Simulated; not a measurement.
## ZnS (F-43m): V_Zn, q = −2

Wanted: the geometry of V_Zn at charge −2 in ZnS (F-43m), and the states that it brings. We take a cell of 72 host atoms with 1 Zn taken out.

Program: an electronic-structure code. Level of theory: plane-wave PAW DFT, PBEsol; relaxation and single points of a defect supercell at fixed charge in a uniform background. Results are calculated unless marked as measured.

**1. The starting structure**

The cell holds 71 atoms: 35 Zn and 36 S. Its edges and angles: a = 11.363 Å, b = 11.363 Å, c = 15.150 Å, α = 60.0°, β = 60.0°, γ = 60.0°. It derives from ZnS (space group F-43m). Nearest the centre at fractional (0.333, 0.667, 0.500): S36 at 2.32 Å, S14 at 2.32 Å, S12 at 2.32 Å, S20 at 2.32 Å, Zn29 at 3.79 Å, Zn21 at 3.79 Å, Zn5 at 3.79 Å, Zn46 at 3.79 Å. The cell carries charge −2.

Coordinates:

```xyz
71
Lattice="0.0000 8.0345 8.0345 8.0345 0.0000 8.0345 10.7127 10.7127 0.0000" Properties=species:S:1:pos:R:3 pbc="T T T"
Zn    0.0000    0.0000    0.0000
S     4.0173    4.0173    4.0173
Zn    2.6782    2.6782    0.0000
S     6.6954    6.6954    4.0173
Zn    5.3564    5.3564    0.0000
S     9.3736    9.3736    4.0173
Zn    8.0345    8.0345    0.0000
S    12.0518   12.0518    4.0173
Zn    2.6782    0.0000    2.6782
S     6.6954    4.0173    6.6954
Zn    5.3563    2.6782    2.6782
S     9.3736    6.6954    6.6954
Zn    8.0345    5.3564    2.6782
S    12.0518    9.3736    6.6954
Zn   10.7127    8.0345    2.6782
S    14.7300   12.0518    6.6954
Zn    5.3564    0.0000    5.3564
S     9.3736    4.0173    9.3736
Zn    8.0346    2.6782    5.3564
S    12.0518    6.6954    9.3736
Zn   10.7127    5.3564    5.3564
S    14.7300    9.3736    9.3736
Zn   13.3909    8.0345    5.3564
S    17.4082   12.0518    9.3736
Zn    0.0000    2.6782    2.6782
S     4.0173    6.6954    6.6954
Zn    2.6782    5.3563    2.6782
S     6.6954    9.3736    6.6954
Zn    5.3564    8.0345    2.6782
S     9.3736   12.0518    6.6954
Zn    8.0345   10.7127    2.6782
S    12.0518   14.7300    6.6954
Zn    2.6782    2.6782    5.3563
S     6.6954    6.6954    9.3736
Zn    5.3563    5.3563    5.3563
S     9.3736    9.3736    9.3736
Zn    8.0345    8.0345    5.3563
S    12.0518   12.0518    9.3736
Zn   10.7127   10.7127    5.3563
S    14.7300   14.7300    9.3736
Zn    5.3564    2.6782    8.0345
S     9.3736    6.6954   12.0518
Zn    8.0346    5.3563    8.0345
S    12.0518    9.3736   12.0518
S    14.7300   12.0518   12.0518
Zn   13.3909   10.7127    8.0345
S    17.4082   14.7300   12.0518
Zn    0.0000    5.3564    5.3564
S     4.0173    9.3736    9.3736
Zn    2.6782    8.0346    5.3564
S     6.6954   12.0518    9.3736
Zn    5.3564   10.7127    5.3564
S     9.3736   14.7300    9.3736
Zn    8.0345   13.3909    5.3564
S    12.0518   17.4082    9.3736
Zn    2.6782    5.3564    8.0345
S     6.6954    9.3736   12.0518
Zn    5.3563    8.0346    8.0345
S     9.3736   12.0518   12.0518
Zn    8.0345   10.7127    8.0345
S    12.0518   14.7300   12.0518
Zn   10.7127   13.3909    8.0345
S    14.7300   17.4082   12.0518
Zn    5.3564    5.3564   10.7128
S     9.3736    9.3736   14.7300
Zn    8.0346    8.0346   10.7128
S    12.0518   12.0518   14.7300
Zn   10.7127   10.7127   10.7128
S    14.7300   14.7300   14.7300
Zn   13.3909   13.3909   10.7128
S    17.4082   17.4082   14.7300
```

The host's dielectric constants go in as inputs: 6.08 for the electrons alone, 8.98 with the ions, computed on the host (DFPT, PBEsol).

The cell's shortest repeat is 11.4 Å.

**2. Relaxing the atoms, PBEsol**

Random displacements of about 0.04 Å break the site symmetry at the start, so that the relaxation can reach a distorted minimum if there is one. Forces are taken at one point at (¼, ¼, ¼). The cell holds 2 electrons more than the neutral one, with a uniform background that keeps it neutral on the whole.

qm2.relax/input.yaml reads:

```yaml
crystal:
  lattice:
    - [0.0, 2.67817774, 2.67817774]
    - [2.67817774, 0.0, 2.67817774]
    - [2.67817774, 2.67817774, 0.0]
  atoms:
    - { symbol: Zn, position: [0.0, 0.0, 0.0] }
    - { symbol: S, position: [0.75, 0.75, 0.75] }
  supercell: [3, 3, 4]
  defects: [{ vacancy: 44 }]
total_charge: -2
basis:
  ecutwfc: 420
  xc_grid: 2
hamiltonian:
  xc: pbesol
  pseudopotentials: { kind: paw, paw: { folder: soft_1 }, xc_functional: pbe }
kpoints:
  mp_grid: { grid: [1, 1, 1], shift: [0.25, 0.25, 0.25] }
scf:
  occupations: { method: fixed }
  max_iter: 60
output:
  forces: true
  charged_corrections:
    epsilon: 6.08
    static_epsilon: 8.98
    defect_position: [0.333333, 0.666667, 0.5]
relax:
  f_tol: 0.015
  max_steps: 60
  random_displacement: { amplitude: 0.04, seed: 9206 }
checkpoint:
  write: "../qm2.relax.run"
  compress: false
  write_wavefunctions: true
  write_every: 100000
```

Started as:

```sh
$ dft run input.yaml --threads 32 --pin off --max-ram 84787MiB --backend cuda --events-out ev --progress --plain --runs-dir out --max-vram 78GiB
```

Numbers of over 12 decimals in the logs are rounded to 6 here.

Output:

```text
[... repeated set-up lines and file paths are left out, and long positions are rounded to six places ...]
Engine: dft, aarch64-unknown-linux-gnu
Pseudopotentials: kind: paw
Pseudopotential: Zn, paw, valence charge 12, recommended cutoff 420 eV (normal), soft_1/Zn.paw
Pseudopotential: S, paw, valence charge 6, recommended cutoff 420 eV (normal), soft_1/S.paw
Functional definition: PBEsol
  exchange = pbesol_x
  correlation = pbesol_c
[...]
Crystal: 71 atoms, lattice volume = 1383.091 Å³
Basis set: ecut = 420 eV, 26995 PW (Γ), exchange–correlation on 160×160×216 points (8 copies of the dense FFT grid, shifted against one another)
Bands: 390, of which v1, the nominal top of the filled ones, is band 319 counted from 1 (318 counted from 0)
Symmetry: 1 space group operations
k-points: 1
Non-local potential: Zn, projectors of the file, l = 0: 2, l = 1: 2, l = 2: 3, l = 3: 1
Non-local potential: S, projectors of the file, l = 0: 2, l = 1: 2, l = 2: 1
PAW form: soft (Blöchl's): semilocal exchange-correlation on the pseudo side does not see the compensation charge
PAW frozen core: Zn, regenerated for the run's functional, and the local potential with it (the file was generated under x = pbe(κ = 0.804, μ = 0.219515), c = pbe(β = 0.066725))
PAW frozen core: S, regenerated for the run's functional, and the local potential with it (the file was generated under x = pbe(κ = 0.804, μ = 0.219515), c = pbe(β = 0.066725))
PAW one-centre angular grid: Zn, 590 points (default); XC on 64 Gauss nodes
PAW one-centre angular grid: S, 110 points (default); XC on 64 Gauss nodes
Initial density: superposition of atomic densities (chi_scale 0.1, normalization cell, long waves kept (reshape's long-wave potential 0.16 eV rms))
Initial wavefunctions: pseudopotential atomic-orbital guess
[...]
Functional: x = pbesol(κ = 0.804, μ = 0.123457), c = pbesol(β = 0.046)
SCF iter   1: F=—  HF=-146731.225384 eV  |Δ(HF+E_count)|=         —  Δρ=3.02e-2  dr2=9.62e0  Hψ=1512
preconditioner: auto → Resta (q_TF=auto, 2.398 Å⁻¹)  ε∞=6.3  [insulator: Δε(μ)=2.560 eV  Ē_g=10.907 eV  n_scr=334 (ndim 8)  ℏωp=25.2 eV  f_vac=0.002  ε∞_Penn≈6.3]
SCF iter   2: F=—  HF=-146729.401522 eV  |Δ(HF+E_count)|=    1.82e0  Δρ=1.64e-2  dr2=2.95e0  Hψ=428
[...]
SCF iter   9: F=-146728.822209 eV  HF=-146728.822209 eV  |Δ(HF+E_count)|=   5.53e-6  Δρ=1.33e-5  dr2=3.04e-6  Hψ=1332
SCF 1 converged in 9 iterations: F = -146728.822209 eV  dr2 = 3.04e-6
  greatest PAW one-centre occupation: 0.985 electrons in one spin orbital (limit 2), on the Zn atom at site 26 (counted from 0), in its partial waves of l = 2
relax step   1: F+E_penalty+E_count = -146728.82220915 eV  Δ(F+E_penalty+E_count) = +0.000e0 eV  max|allowed force component| = 8.127e-1 eV/Å  Δτ_max = 0.0000 Å  (9 SCF iters, dr2 threshold 5.63e-6 eV, accepted)
[... the SCF cycles and remarks between the steps are left out from here to the last step ...]
relax step   2: F+E_penalty+E_count = -146729.44379789 eV  Δ(F+E_penalty+E_count) = -6.216e-1 eV  max|allowed force component| = 4.508e-1 eV/Å  Δτ_max = 0.1361 Å  (7 SCF iters, dr2 threshold 4.13e-5 eV, accepted)
relax step   3: F+E_penalty+E_count = -146729.63110356 eV  Δ(F+E_penalty+E_count) = -1.873e-1 eV  max|allowed force component| = 4.034e-2 eV/Å  Δτ_max = 0.0632 Å  (7 SCF iters, dr2 threshold 1.27e-5 eV, accepted)
relax step   4: F+E_penalty+E_count = -146729.62920437 eV  Δ(F+E_penalty+E_count) = +1.899e-3 eV  max|allowed force component| = 5.946e-2 eV/Å  Δτ_max = 0.0368 Å  (8 SCF iters, rejected (line search))
relax step   5: F+E_penalty+E_count = -146729.63322394 eV  Δ(F+E_penalty+E_count) = -2.120e-3 eV  max|allowed force component| = 4.217e-2 eV/Å  Δτ_max = 0.0160 Å  (8 SCF iters, accepted)
[...]
SCF iter   1: F=—  HF=-146729.633164 eV  |Δ(HF+E_count)|=         —  Δρ=2.20e-4  dr2=2.99e-4  Hψ=986
[...]
SCF iter   2: F=—  HF=-146729.633139 eV  |Δ(HF+E_count)|=   2.55e-5  Δρ=1.23e-4  dr2=1.02e-4  Hψ=712
SCF iter   3: F=—  HF=-146729.634101 eV  |Δ(HF+E_count)|=   9.62e-4  Δρ=2.67e-5  dr2=6.46e-6  Hψ=612
SCF iter   4: F=—  HF=-146729.634096 eV  |Δ(HF+E_count)|=   4.31e-6  Δρ=1.11e-5  dr2=1.74e-6  Hψ=611
SCF iter   5: F=—  HF=-146729.634096 eV  |Δ(HF+E_count)|=   2.58e-7  Δρ=2.77e-6  dr2=1.83e-7  Hψ=612
SCF iter   6: F=-146729.634096 eV  HF=-146729.634096 eV  |Δ(HF+E_count)|=   2.10e-8  Δρ=1.02e-6  dr2=2.67e-8  Hψ=1321
SCF 6 converged in 6 iterations: F = -146729.634096 eV  dr2 = 2.67e-8
relax step   6: F+E_penalty+E_count = -146729.63409612 eV  Δ(F+E_penalty+E_count) = -8.722e-4 eV  max|allowed force component| = 8.107e-3 eV/Å  Δτ_max = 0.0123 Å  (6 SCF iters, accepted)
[...]
NSCF: frozen V_eff on 1 k-points
the band table was solved once a step of the walk had ended and its energy, with any forces and stress, was formed, with the checks that follow a solve (2235 applications of the Hamiltonian). They found nothing against the state; [...]
SCF converged after 6 iterations
Free energy (F): -146729.634096 eV
Harris-Foulkes:  -146729.634096 eV  (|F-HF|=1.86e-9)
Internal energy: -146729.634096 eV  (E = F + TS)
E sigma→0 (E₀):  -146729.634096 eV
Fermi energy:    6.057390 eV
--- Per-component energies (eV) ---
  E_band       = 153.900615
  E_kinetic    = 9014.034987
  E_local      = -79775.809042  (includes V_loc(G=0)·N_el)
  E_nonlocal   = 29993.032507
  E_hartree    = 30382.687970
  E_xc         = -5915.605530
  E_vxc        = -4803.849444  (∫ρ·V_xc dr)
  E_paw        = -86424.905324  (= ΣΔE_a)
  E_vpaw       = -15038.880814  (= ΣTr[D̂ρ^β])
  E_aug_tail   = -0.009032  (compensation charges beyond the density's cutoff)
  E_ewald      = -44033.198264
  E_core_change = 30.137632  (= ΣΔE_core)
  E_smearing   = -0.000000  (= −TS)
  E_closure    = 0.000000  (closes the sum)
  E_deformation_potential = -23.947575  (in the stress; not in F)
  Σ components = -146729.634096   (vs F -146729.634096, Δ=0.00e0)
--- Forces (eV/Å), atoms counted from 1 ---
  atom   1  Zn     0.00234974     0.00057680     0.00024651
  atom   2  S     -0.00154271    -0.00190085     0.00064646
  [... 2 atoms left out ...]
  atom   5  Zn     0.00491958    -0.00302074    -0.00167797
  [... 1 atom left out ...]
  [... 65 more lines of this table ...]
  max |Σ_I F_I| component: 3.68e-6 eV/Å
--- Charged-cell corrections in eV (Makov–Payne, q = -2.000 e, ε = 8.980) ---
  F (periodic)     = -146729.634096  (uncorrected; the corrections below are reported, never added to it)
  E_corr1          = +0.818140  (monopole, q²α_M/2εL)
  F Makov-Payne    = -146728.815956  (F + E_corr1; no measured alignment; for a localised charge, not one spread in a band: unchecked)
  no potential alignment in this run, which stands beside a crystal: run the host's input off dft write-host-input, and read the two finished runs by dft place-levels (neither reads a slab, a wire or a sheet, whose cell leaves a vacuum)
--- Band table (eV) ---
  k-point 0: bands = ["-7.4534", "-7.0966", "-7.0184", "-6.9675", "-6.9123", "-6.9067", "-6.7819", "-6.7636", "-6.7109", "-6.6871", [... rest cut ...]
--- Relaxed structure (6 steps of the walk, 5 accepted, 0 SCFs on fresh bases) ---
  F+E_penalty+E_count = -146729.63409612 eV   max|allowed force component| = 8.107e-3 eV/Å
  atoms:
    - { symbol: Zn, position: [-0.000434, -0.000666, 0.000752] }
    - { symbol: S, position: [0.250563, 0.249865, 0.187045] }
    [... 2 atoms left out ...]
    - { symbol: Zn, position: [0.009379, -0.002284, 0.497269] }
    [... 1 atom left out ...]
  [... 65 more lines of this table ...]
```

It took 5 s on 1 × NVIDIA GB200 with 32 threads of Arm Neoverse V2, shared host; peak memory 1.6 GiB.

Relaxation path:

| step | energy less that of the first step (eV) | largest force component (eV/Å) |
| --- | --- | --- |
| 1 | 0.0000 | 0.8127 |
| 2 | -0.6216 | 0.4508 |
| 3 | -0.8089 | 0.0403 |
| 4 | -0.8070 | 0.0595 |
| 5 | -0.8110 | 0.0422 |
| 6 | -0.8119 | 0.0081 |

Relaxation step 4 was tried and not accepted.

The atoms that moved most (Å, from the sites as typed, ahead of the random displacement, the mean shift of all atoms taken out):

| atom | dx | dy | dz | length |
| --- | --- | --- | --- | --- |
| S12 | 0.078 | 0.078 | 0.077 | 0.134 |
| Zn43 | 0.066 | 0.068 | -0.070 | 0.117 |
| S14 | -0.065 | -0.065 | 0.064 | 0.112 |
| Zn66 | 0.055 | 0.070 | -0.064 | 0.110 |
| Zn27 | 0.069 | 0.055 | -0.064 | 0.109 |
| Zn37 | 0.059 | -0.065 | 0.061 | 0.107 |
| Zn21 | -0.066 | 0.058 | 0.061 | 0.107 |
| Zn46 | -0.062 | -0.062 | -0.058 | 0.105 |

The largest force component ends at 0.0081 eV/Å, within the tolerance of 0.015 eV/Å. The energy fell by 0.81 eV, counted from the randomly displaced start.

The atoms nearest to the centre after the run:

| atom | distance (Å) |
| --- | --- |
| S12 | 2.186 |
| S14 | 2.210 |
| S36 | 2.218 |
| S20 | 2.219 |
| Zn43 | 3.692 |
| Zn66 | 3.701 |
| Zn27 | 3.701 |
| Zn46 | 3.702 |
| Zn37 | 3.705 |
| Zn21 | 3.705 |
| Zn39 | 3.708 |
| Zn23 | 3.708 |
| Zn68 | 3.711 |
| Zn29 | 3.711 |
| Zn5 | 3.722 |
| Zn60 | 3.722 |

**3. Single point**

The relaxed structure is kept and the sampling changed to a 2×2×2 shifted mesh. This run also reports how far each state near the gap is spread.

The sampling is now a 2×2×2 shifted mesh.

qm2.a0/input.yaml reads:

```yaml
crystal:
  checkpoint: "../qm2.relax.run"
  host: checkpoint
total_charge: -2
basis:
  ecutwfc: 420
  xc_grid: 2
hamiltonian:
  xc: pbesol
  pseudopotentials: { kind: paw, paw: { folder: soft_1 }, xc_functional: pbe }
kpoints:
  mp_grid: { grid: [2, 2, 2], shift: [0.5, 0.5, 0.5] }
scf:
  occupations: { method: fermi_dirac, width: 0.01 }
  max_iter: 60
output:
  forces: true
  charged_corrections:
    epsilon: 6.08
    static_epsilon: 8.98
    defect_position: [0.333333, 0.666667, 0.5]
  eigenvalues: true
  eigenstates: { localisation: true }
checkpoint:
  read: "../qm2.relax.run"
  write: "../qm2.a0.run"
  compress: false
  write_wavefunctions: false
  write_every: 100000
```

Output:

```text
[...]
crystal.checkpoint: the structure is that of <dir>, a `relax` run, at its step 6: its result, under pbesol at a charge of -2 e; 71 atoms read, 0 with a starting moment; crystal.structure_sha256 for this input is
[...]
device memory: the entry about to start is reckoned to put 18.4 GiB on a device that reports 153.3 GiB free (of which the cap on the GPU budget leaves the run 78.0 GiB)
GPU FFT provider: cuFFT
GPU libraries: cuBLAS 13.8.1, cuFFT 12.4.0, cuSOLVER 12.3.2
GPU matrix products: emulated (plane waves: as basis.precision tells), large ones in fixed point in workspaces of 1.00 GiB
Crystal: 71 atoms, lattice volume = 1383.091 Å³
Basis set: ecut = 420 eV, 26995 PW (Γ), exchange–correlation on 160×160×216 points (8 copies of the dense FFT grid, shifted against one another)
Bands: 390, of which v1, the nominal top of the filled ones, is band 319 counted from 1 (318 counted from 0)
[... 1 set-up line as in the run before ...]
[...]
k-points: 4 of 8 (time reversal used)
[...]
Stability of the state it starts from, as read at its close in the unpolarized treatment: not read negative (Ritz values of 1 − χ₀K, real part plus size of imaginary part, from 1.1 to 1.2, by its mixing steps under no symmetry)
[...]
GPU buffer pool allocated for 691200 grid points (all kernels)
GPU transforms: local potential and band sums: pruned to the plane-wave sphere, on 75×75×108
[...]
iter 1 solved again at ethr=3.05e-6 eV; its pass at ethr=3.10e-3 eV (dr2=1.95e-2 eV) is discarded
[...]
SCF iter   7: F=-146731.090221 eV  HF=-146731.090221 eV  |Δ(HF+E_count)|=   8.30e-7  Δρ=2.48e-6  dr2=6.79e-8  Hψ=10479
SCF 1 converged in 7 iterations: F = -146731.090221 eV  dr2 = 6.79e-8
[...]
SCF converged after 7 iterations
Free energy (F): -146731.090221 eV
[...]
Internal energy: -146731.090221 eV  (E = F + TS)
E sigma→0 (E₀):  -146731.090221 eV
Fermi energy:    7.216065 eV
[...]
--- Forces (eV/Å), atoms counted from 1 ---
  atom   1  Zn    -0.00778328    -0.01017189     0.02392294
  atom   2  S      0.00724149     0.01356411    -0.02346657
  [... 4 atoms left out ...]
  [... 65 more lines of this table ...]
  max |Σ_I F_I| component: 1.13e-4 eV/Å
--- Charged-cell corrections in eV (Makov–Payne, q = -2.000 e, ε = 6.080 of the electrons, 8.980 with the ions) ---
[...]
E_corr1          = +1.208372  (monopole, q²α_M/2εL)
  F Makov-Payne    = n/a  (the rows are of the electrons' constant alone; dft place-levels tells what screens the charge)
[...]
--- Band table (eV) ---
[...]
```

It took 4.2 s on 1 × NVIDIA GB200 with 32 threads; peak memory 1.8 GiB.

Under PBEsol at a 2×2×2 shifted mesh the largest force component on this structure is 0.07 eV/Å.

States next to the filling edge at the first k-point, on the run's own zero (eigenstates.tsv). The participation number counts the atoms that a state is spread over, of 71; bands count from 0.

| spin | band | energy (eV) | occupation | participation | largest share on | share |
| --- | --- | --- | --- | --- | --- | --- |
| both | 313 | 5.406 | 2.00 | 35.3 | S14 | 0.06 |
| both | 314 | 5.516 | 2.00 | 26.1 | S14 | 0.15 |
| both | 315 | 5.584 | 2.00 | 40.7 | S20 | 0.06 |
| both | 316 | 5.773 | 2.00 | 6.5 | S12 | 0.36 |
| both | 317 | 5.968 | 2.00 | 14.3 | S14 | 0.23 |
| both | 318 | 6.043 | 2.00 | 8.7 | S20 | 0.22 |
| both | 319 | 8.383 | 0.00 | 68.8 | Zn1 | 0.02 |
| both | 320 | 9.347 | 0.00 | 54.5 | Zn1 | 0.03 |
| both | 321 | 9.392 | 0.00 | 49.1 | Zn48 | 0.03 |
| both | 322 | 9.445 | 0.00 | 66.7 | Zn11 | 0.03 |
| both | 323 | 9.452 | 0.00 | 55.9 | Zn56 | 0.04 |

Under PBEsol at the first k-point of a 2×2×2 shifted mesh, the highest filled state is spread over 9 of 71 atoms, and the lowest empty one, 2.34 eV above it, is spread over 69 of 71 atoms.

From the caveats of place-levels on the PBEsol run of this state at a 2×2×2 shifted mesh, each cut to its opening words:

- charge −2: how wide its charge is, is not read beside other atoms or cores, and a band state would take no correction

**4. Outcome**

```json
{
 "charge": "−2",
 "total moment": "none, the run has no spin polarisation",
 "energy gained in the first finished relaxation of this state as set up": "0.81 eV, from the randomly displaced start",
 "largest displacement from the ideal sites": "0.13 Å",
 "atoms nearest to the centre": "S 2.19, S 2.21, S 2.22, S 2.22, Zn 3.69, Zn 3.70, Zn 3.70, Zn 3.70, Zn 3.70, Zn 3.70, Zn 3.71, Zn 3.71, Zn 3.71, Zn 3.71 Å",
 "correction by place-levels, image charge and alignment (PBEsol)": "1.10 eV",
 "highest filled state at the first k-point": "spread over 9 of 71 atoms",
 "lowest empty state at the first k-point": "2.34 eV above it, spread over 69 of 71 atoms"
}
```

What this shows: At charge −2 the cell relaxes by 0.81 eV from its start (a figure that depends in part on that start) in its first finished relaxation; after the last one (PBEsol) atoms stand up to 0.13 Å from the ideal sites; at the first k-point the highest filled state is spread over 9 of 71 atoms and the lowest empty one lies 2.34 eV above it. place-levels (PBEsol) holds charge −2 at 0 μB, and puts (−1/−2) at 0.63 eV above the valence top, with a gap of 2.08 eV. The energy fell by 0.812 eV from the randomly displaced start; against the sites as typed, S12 ends farthest off, by 0.13 Å, once the mean shift is taken out. Keep in mind: PBEsol makes the gap too small and tends to spread out bound carriers.

[Logs are printed without paths, hosts, clocks, repeated set-up lines and the standing remarks that a program may print on its own settings, such as how far it seeks lower states.]

[Hosts, paths, dates, database ids (printed as entryN), source tags and the programs' standing remarks are cut or masked in the printed files.]

[A defect's name tells the site on which it was built; relaxed atoms can leave that site.]

[For some hosts the program warned that the k-mesh of the response run may be too coarse for force constants and the static dielectric constant; such warnings are not shown here.]
